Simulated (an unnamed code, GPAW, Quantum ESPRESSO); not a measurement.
# The (001) face of SrAlSi (slab Sr3Al4Si4): surface electronic structure, part 5 of 7

Wanted: the bands by layer, the work function or ionisation potential, and valence spectra of the (001) face of SrAlSi (slab Sr3Al4Si4).

unnamed code, Quantum ESPRESSO 7.5 and GPAW 26.7.0; DFT, LDA, plane-wave PAW, default files, scalar-relativistic (the session's first sound run).

So far, work function, upper face (eV): step 3 (relaxing the atoms, LDA) 4.77; step 4 (bands by layer, LDA) 4.77; step 6 (Quantum ESPRESSO: planar potential) 4.78.

## (7) Projected DOS and spectra

Level of this step: DFT, LDA, plane waves, ultrasoft GBRV pseudopotentials, scalar-relativistic (Quantum ESPRESSO).

projwfc.x splits the states by atom and shell, which the spectra need, since each shell has its own cross section.

Contents of projwfc.in:

```
&projwfc
  prefix = 'pes'
  outdir = './tmp'
  filpdos = 'pes'
  ngauss = 0
  degauss = 0.01102
  DeltaE = 0.05
  Emin = -27.92
  Emax = 14.08
/
```

Command:

```console
> OMP_NUM_THREADS=1 mpirun -n 4 projwfc.x -in projwfc.in > projwfc.out
```

Output:

```text
[banner, memory and clock lines left out]
Program PROJWFC v.7.5 starts

          URL

     ./tmp/pes.save/

     IMPORTANT: XC functional enforced from input :
     Exchange-correlation= PZ
                           (   1   1   0   0   0   0   0)
     Any further DFT definition will be discarded
     Please, verify this is what you really want

     negative rho (up, down):  2.021E-01 0.000E+00

     Gaussian broadening (read from input): ngauss,degauss=   0    0.011020

     Calling projwave ....
     one sub-group per band group will be used

     linear algebra parallelized on   4 procs

  Problem Sizes
  natomwfc =           71
  nx       =           36
  nbnd     =           44
  nkstot   =           19
  npwx     =         3232
  nkb      =          162

     Atomic states used for projection
     (read from pseudopotential files):

     state #   1: atom   1 (Al ), wfc  1 (l=0 m= 1)
     state #   2: atom   1 (Al ), wfc  2 (l=1 m= 1)
     state #   3: atom   1 (Al ), wfc  2 (l=1 m= 2)
     state #   4: atom   1 (Al ), wfc  2 (l=1 m= 3)
     state #   5: atom   2 (Si ), wfc  1 (l=0 m= 1)
     state #   6: atom   2 (Si ), wfc  2 (l=1 m= 1)
     state #   7: atom   2 (Si ), wfc  2 (l=1 m= 2)
     state #   8: atom   2 (Si ), wfc  2 (l=1 m= 3)
     state #   9: atom   3 (Sr ), wfc  1 (l=0 m= 1)
     state #  10: atom   3 (Sr ), wfc  2 (l=1 m= 1)
     state #  11: atom   3 (Sr ), wfc  2 (l=1 m= 2)
     state #  12: atom   3 (Sr ), wfc  2 (l=1 m= 3)
     state #  13: atom   3 (Sr ), wfc  3 (l=2 m= 1)
     state #  14: atom   3 (Sr ), wfc  3 (l=2 m= 2)
     state #  15: atom   3 (Sr ), wfc  3 (l=2 m= 3)
     state #  16: atom   3 (Sr ), wfc  3 (l=2 m= 4)
     state #  17: atom   3 (Sr ), wfc  3 (l=2 m= 5)
     state #  18: atom   3 (Sr ), wfc  4 (l=0 m= 1)
     state #  19: atom   3 (Sr ), wfc  5 (l=1 m= 1)
     state #  20: atom   3 (Sr ), wfc  5 (l=1 m= 2)
     state #  21: atom   3 (Sr ), wfc  5 (l=1 m= 3)
     state #  22: atom   4 (Al ), wfc  1 (l=0 m= 1)
     state #  23: atom   4 (Al ), wfc  2 (l=1 m= 1)
     state #  24: atom   4 (Al ), wfc  2 (l=1 m= 2)
     state #  25: atom   4 (Al ), wfc  2 (l=1 m= 3)
     state #  26: atom   5 (Si ), wfc  1 (l=0 m= 1)
     state #  27: atom   5 (Si ), wfc  2 (l=1 m= 1)
     state #  28: atom   5 (Si ), wfc  2 (l=1 m= 2)
     state #  29: atom   5 (Si ), wfc  2 (l=1 m= 3)
     state #  30: atom   6 (Sr ), wfc  1 (l=0 m= 1)
     state #  31: atom   6 (Sr ), wfc  2 (l=1 m= 1)
     state #  32: atom   6 (Sr ), wfc  2 (l=1 m= 2)
[...]
state #  43: atom   7 (Al ), wfc  1 (l=0 m= 1)
     state #  44: atom   7 (Al ), wfc  2 (l=1 m= 1)
     state #  45: atom   7 (Al ), wfc  2 (l=1 m= 2)
     state #  46: atom   7 (Al ), wfc  2 (l=1 m= 3)
     state #  47: atom   8 (Si ), wfc  1 (l=0 m= 1)
     state #  48: atom   8 (Si ), wfc  2 (l=1 m= 1)
     state #  49: atom   8 (Si ), wfc  2 (l=1 m= 2)
     state #  50: atom   8 (Si ), wfc  2 (l=1 m= 3)
[...]
state #  56: atom   9 (Sr ), wfc  3 (l=2 m= 2)
     state #  57: atom   9 (Sr ), wfc  3 (l=2 m= 3)
     state #  58: atom   9 (Sr ), wfc  3 (l=2 m= 4)
     state #  59: atom   9 (Sr ), wfc  3 (l=2 m= 5)
     state #  60: atom   9 (Sr ), wfc  4 (l=0 m= 1)
     state #  61: atom   9 (Sr ), wfc  5 (l=1 m= 1)
     state #  62: atom   9 (Sr ), wfc  5 (l=1 m= 2)
     state #  63: atom   9 (Sr ), wfc  5 (l=1 m= 3)
     state #  64: atom  10 (Al ), wfc  1 (l=0 m= 1)
     state #  65: atom  10 (Al ), wfc  2 (l=1 m= 1)
     state #  66: atom  10 (Al ), wfc  2 (l=1 m= 2)
     state #  67: atom  10 (Al ), wfc  2 (l=1 m= 3)
     state #  68: atom  11 (Si ), wfc  1 (l=0 m= 1)
     state #  69: atom  11 (Si ), wfc  2 (l=1 m= 1)
     state #  70: atom  11 (Si ), wfc  2 (l=1 m= 2)
     state #  71: atom  11 (Si ), wfc  2 (l=1 m= 3)

 k =   0.0000000000  0.0000000000  0.0000000000
==== e(   1) =   -33.18409 eV ====
     psi = 0.943*[#  30]+0.016*[#  34]+0.011*[#  23]+0.011*[#  44]+0.003*[#  27]
          +0.003*[#  48]+0.002*[#  19]+0.002*[#  39]+0.002*[#  61]+0.001*[#  22]
          +0.001*[#  43]+0.001*[#  18]+0.001*[#  60]
    |psi|^2 = 1.000
==== e(   2) =   -32.97644 eV ====
     psi = 0.473*[#   9]+0.473*[#  51]+0.007*[#  13]+0.007*[#  55]+0.005*[#  23]
          +0.005*[#  44]+0.005*[#   2]+0.005*[#  65]+0.002*[#   6]+0.002*[#  69]
          +0.002*[#  39]+0.002*[#  18]+0.002*[#  27]+0.002*[#  48]+0.002*[#  60]
          +0.001*[#   1]+0.001*[#  64]
    |psi|^2 = 1.000
==== e(   3) =   -32.97644 eV ====
     psi = 0.472*[#   9]+0.472*[#  51]+0.007*[#  13]+0.007*[#  55]+0.006*[#  23]
          +0.006*[#  44]+0.005*[#  40]+0.004*[#   2]+0.004*[#  65]+0.002*[#   6]
          +0.002*[#  69]+0.002*[#  27]+0.002*[#  48]+0.001*[#  18]+0.001*[#  60]
          +0.001*[#   1]+0.001*[#  64]
    |psi|^2 = 1.000
==== e(   4) =   -15.37398 eV ====
     psi = 0.932*[#  31]+0.012*[#  10]+0.012*[#  52]+0.007*[#  40]+0.005*[#  19]
          +0.005*[#  61]+0.003*[#  22]+0.003*[#  23]+0.003*[#  43]+0.003*[#  44]
          +0.002*[#  27]+0.002*[#  48]+0.002*[#  26]+0.002*[#  47]+0.001*[#  18]
          +0.001*[#  60]
    |psi|^2 = 1.000
==== e(   5) =   -15.17721 eV ====
     psi = 0.480*[#  10]+0.480*[#  52]+0.004*[#  19]+0.004*[#  61]+0.002*[#  39]
          +0.002*[#   1]+0.002*[#  64]+0.002*[#   2]+0.002*[#   5]+0.002*[#  23]
          +0.002*[#  34]+0.002*[#  44]+0.002*[#  65]+0.002*[#  68]+0.002*[#  22]
          +0.002*[#  43]+0.002*[#  27]+0.002*[#  48]+0.001*[#   6]+0.001*[#  69]

    |psi|^2 = 1.000
==== e(   6) =   -15.17182 eV ====
     psi = 0.467*[#  10]+0.467*[#  52]+0.025*[#  31]+0.006*[#  40]+0.004*[#  23]
          +0.004*[#  44]+0.003*[#  27]+0.003*[#  48]+0.002*[#   1]+0.002*[#  19]
          +0.002*[#  61]+0.002*[#  64]+0.002*[#   5]+0.002*[#  68]+0.002*[#   2]
          +0.002*[#  65]+0.001*[#   6]+0.001*[#  69]
    |psi|^2 = 1.000
==== e(   7) =   -15.15887 eV ====
     psi = 0.486*[#  32]+0.486*[#  33]+0.012*[#  41]+0.012*[#  42]
    |psi|^2 = 1.000
==== e(   8) =   -15.15887 eV ====
     psi = 0.486*[#  32]+0.486*[#  33]+0.012*[#  41]+0.012*[#  42]
    |psi|^2 = 1.000
==== e(   9) =   -14.96958 eV ====
     psi = 0.243*[#  11]+0.243*[#  12]+0.243*[#  53]+0.243*[#  54]+0.006*[#  20]
          +0.006*[#  21]+0.006*[#  62]+0.006*[#  63]
    |psi|^2 = 1.000
==== e(  10) =   -14.96958 eV ====
     psi = 0.243*[#  11]+0.243*[#  12]+0.243*[#  53]+0.243*[#  54]+0.006*[#  20]
          +0.006*[#  21]+0.006*[#  62]+0.006*[#  63]
    |psi|^2 = 1.000
==== e(  11) =   -14.96957 eV ====
     psi = 0.243*[#  11]+0.243*[#  12]+0.243*[#  53]+0.243*[#  54]+0.006*[#  20]
          +0.006*[#  21]+0.006*[#  62]+0.006*[#  63]
    |psi|^2 = 1.000
==== e(  12) =   -14.96957 eV ====
[...]
+0.001*[#  46]
[...]
+0.001*[#  46]
[...]
+0.002*[#  24]+0.002*[#  25]+0.002*[#  45]+0.002*[#  46]
[...]
+0.002*[#  24]+0.002*[#  25]+0.002*[#  45]+0.002*[#  46]
[...]
+0.001*[#  10]+0.001*[#  52]
[...]
+0.001*[#  18]+0.001*[#  39]+0.001*[#  60]
[...]
+0.003*[#   6]+0.003*[#  69]+0.001*[#  31]
[...]
+0.009*[#   4]+0.009*[#  66]+0.009*[#  67]
[...]
+0.009*[#   4]+0.009*[#  66]+0.009*[#  67]
[...]
+0.002*[#   6]+0.002*[#  69]
[...]
+0.003*[#  70]+0.003*[#  71]
[...]
+0.003*[#  70]+0.003*[#  71]
[...]
+0.004*[#  60]+0.004*[#  19]+0.004*[#  61]
[...]
+0.002*[#   1]+0.002*[#  64]+0.002*[#  30]+0.002*[#  39]
[...]
+0.006*[#  50]
[...]
+0.006*[#  50]
[...]
+0.002*[#  29]+0.002*[#  49]+0.002*[#  50]
[...]
+0.001*[#  29]+0.001*[#  49]+0.001*[#  50]
[...]
+0.020*[#  56]+0.020*[#  57]
[...]
k =   0.0000000000  0.0962250449  0.0000000000
[...]
+0.002*[#  27]+0.002*[#  48]
[...]
+0.001*[#  39]+0.001*[#  48]
[...]
+0.002*[#  27]+0.002*[#  48]+0.002*[#  26]+0.002*[#  47]
[...]
+0.001*[#  65]+0.001*[#  68]
[...]
+0.001*[#  48]
[...]
+0.002*[#  61]+0.001*[#   6]+0.001*[#  69]
[...]
psi = 0.486*[#  32]+0.486*[#  33]+0.012*[#  41]+0.012*[#  42]
[...]
+0.006*[#  21]+0.006*[#  62]+0.006*[#  63]
[...]
+0.006*[#  21]+0.006*[#  62]+0.006*[#  63]
[...]
+0.001*[#   2]+0.001*[#  23]+0.001*[#  44]+0.001*[#  65]
[...]
+0.001*[#   7]+0.001*[#   8]+0.001*[#  70]+0.001*[#  71]
[...]
+0.001*[#  63]
[...]
+0.002*[#  56]+0.002*[#  57]+0.001*[#  41]+0.001*[#  42]
[...]
+0.002*[#  23]+0.002*[#  44]+0.001*[#  19]+0.001*[#  61]
[...]
+0.001*[#   2]+0.001*[#  65]
[...]
+0.001*[#   3]+0.001*[#   4]+0.001*[#  66]+0.001*[#  67]
[...]
+0.001*[#  67]
[...]
+0.001*[#  24]+0.001*[#  25]+0.001*[#  45]+0.001*[#  46]
[...]
+0.001*[#  46]
[...]
+0.002*[#  71]
[...]
+0.001*[#  39]
[...]
+0.001*[#  48]
[...]
+0.001*[#  59]
[...]
+0.003*[#  60]
[...]
+0.002*[#  14]+0.002*[#  15]+0.002*[#  56]+0.002*[#  57]
[...]
+0.002*[#  61]+0.001*[#  30]+0.001*[#  26]+0.001*[#  47]
[...]
+0.004*[#  50]
[...]
k =   0.0000000000  0.1924500897  0.0000000000
[...]
psi = 0.486*[#  32]+0.486*[#  33]+0.012*[#  41]+0.012*[#  42]
[...]
+0.001*[#  62]+0.001*[#  63]+0.001*[#  23]+0.001*[#  44]
[...]
+0.001*[#  62]+0.001*[#  63]+0.001*[#  23]+0.001*[#  44]
[...]
k =   0.0000000000  0.2886751346  0.0000000000
[...]
psi = 0.485*[#  32]+0.485*[#  33]+0.013*[#  41]+0.013*[#  42]
[...]
+0.001*[#  26]+0.001*[#  47]
[...]
+0.001*[#  49]+0.001*[#  50]
[...]
+0.001*[#  19]+0.001*[#  61]
[...]
+0.001*[#  10]+0.001*[#  52]
[...]
+0.001*[#  28]+0.001*[#  29]+0.001*[#  49]+0.001*[#  50]
[...]
+0.002*[#  30]+0.002*[#  26]+0.002*[#  47]+0.001*[#  39]
[...]
+0.002*[#  30]
[...]
k =   0.0000000000  0.3849001795  0.0000000000
[...]
+0.002*[#  45]+0.002*[#  46]+0.001*[#  19]+0.001*[#  61]
[...]
+0.001*[#  45]+0.001*[#  46]+0.001*[#  66]+0.001*[#  67]
[...]
+0.001*[#  25]+0.001*[#  45
[... cut ...]
[...]
+0.003*[#  12]+0.003*[#  53]+0.003*[#  54]
[...]
+0.001*[#  54]+0.001*[#  70]+0.001*[#  71]
[...]
+0.001*[#  52]+0.001*[#  53]+0.001*[#  54]
[...]
+0.001*[#  49]+0.001*[#  50]+0.001*[#  11]+0.001*[#  12]
[...]
+0.002*[#   2]+0.002*[#  65]+0.001*[#  26]+0.001*[#  47]
[...]
+0.001*[#  62]+0.001*[#  63]+0.001*[#  70]+0.001*[#  71]
[...]
+0.001*[#  51]+0.001*[#  27]+0.001*[#  48]
[...]
+0.002*[#  45]+0.002*[#  46]+0.001*[#  40]
[...]
+0.002*[#  60]+0.001*[#   3]+0.001*[#   4]
[...]
+0.001*[#  60]
[...]
+0.001*[#  70]+0.001*[#  71]
[...]
+0.002*[#  64]+0.002*[#  68]+0.002*[#  40]
[...]
+0.001*[#  70]+0.001*[#  71]
[...]
+0.002*[#  50]
[...]
+0.001*[#  48]
[...]
+0.002*[#  60]
[...]
+0.001*[#  61]
[...]
|psi|^2 = 0.911
==== e(  35) =     4.39175 eV ====
     psi = 0.116*[#  39]+0.059*[#   1]+0.059*[#  64]+0.043*[#  13]+0.043*[#  55]
[...]
+0.001*[#  46]
    |psi|^2 = 0.905
==== e(  36) =     4.63767 eV ====
     psi = 0.074*[#   1]+0.074*[#  64]+0.058*[#   5]+0.058*[#  68]+0.035*[#   7]
[...]
+0.003*[#  27]+0.003*[#  48]
    |psi|^2 = 0.876
==== e(  37) =     5.32184 eV ====
     psi = 0.106*[#  37]+0.106*[#  38]+0.069*[#  41]+0.069*[#  42]+0.032*[#  16]
[...]
+0.001*[#  64]
    |psi|^2 = 0.922
==== e(  38) =     5.49400 eV ====
     psi = 0.283*[#  39]+0.067*[#  18]+0.067*[#  60]+0.031*[#  19]+0.031*[#  61]
[...]
+0.001*[#   2]+0.001*[#  65]
    |psi|^2 = 0.803
==== e(  39) =     5.75258 eV ====
     psi = 0.100*[#  37]+0.100*[#  38]+0.081*[#  18]+0.081*[#  60]+0.037*[#  26]
[...]
+0.003*[#  71]+0.002*[#   6]+0.002*[#  69]+0.002*[#  30]
    |psi|^2 = 0.925
==== e(  40) =     5.76752 eV ====
     psi = 0.140*[#  35]+0.140*[#  36]+0.114*[#  18]+0.114*[#  60]+0.046*[#  40]
[...]
|psi|^2 = 0.806
==== e(  41) =     6.17979 eV ====
     psi = 0.077*[#  35]+0.077*[#  36]+0.074*[#  16]+0.074*[#  17]+0.074*[#  58]
[...]
+0.012*[#  49]+0.012*[#  50]+0.012*[#  24]+0.012*[#  25]+0.012*[#  45]
          +0.012*[#  46]+0.007*[#  14]+0.007*[#  15]+0.007*[#  56]+0.007*[#  57]
          +0.006*[#   7]+0.006*[#   8]+0.006*[#  70]+0.006*[#  71]+0.004*[#   5]
          +0.004*[#  68]+0.003*[#   2]+0.003*[#  65]+0.002*[#   3]+0.002*[#   4]
          +0.002*[#  66]+0.002*[#  67]+0.001*[#  23]+0.001*[#  27]+0.001*[#  44]
          +0.001*[#  48]+0.001*[#   1]+0.001*[#  64]
    |psi|^2 = 0.880
==== e(  42) =     6.51665 eV ====
     psi = 0.124*[#  34]+0.032*[#  16]+0.032*[#  17]+0.032*[#  58]+0.032*[#  59]
          +0.031*[#  14]+0.031*[#  15]+0.031*[#  56]+0.031*[#  57]+0.028*[#   2]
          +0.028*[#  65]+0.018*[#   3]+0.018*[#   4]+0.018*[#  66]+0.018*[#  67]
          +0.015*[#   5]+0.015*[#  68]+0.011*[#   6]+0.011*[#  69]+0.009*[#  37]
```

Numbers from this step:

- share of occupied states in no projected shell: 0.0042 of the occupied states in the window
- DOS at the Fermi level: 3.781 states/eV/cell

[end of part 5 of 7]

[Logs are printed without paths, hosts, clocks, repeated set-up lines and the standing remarks that a program may print on its own settings, such as how far it seeks lower states.]

[Hosts, paths, dates, database ids (printed as entryN), source tags and the programs' standing remarks are cut or masked in the printed files.]

[Maps of the electrostatic potential energy from the unnamed code leave out the sawtooth potential of an applied field or a dipole correction, so their vacuum need not be flat; work functions include it.]
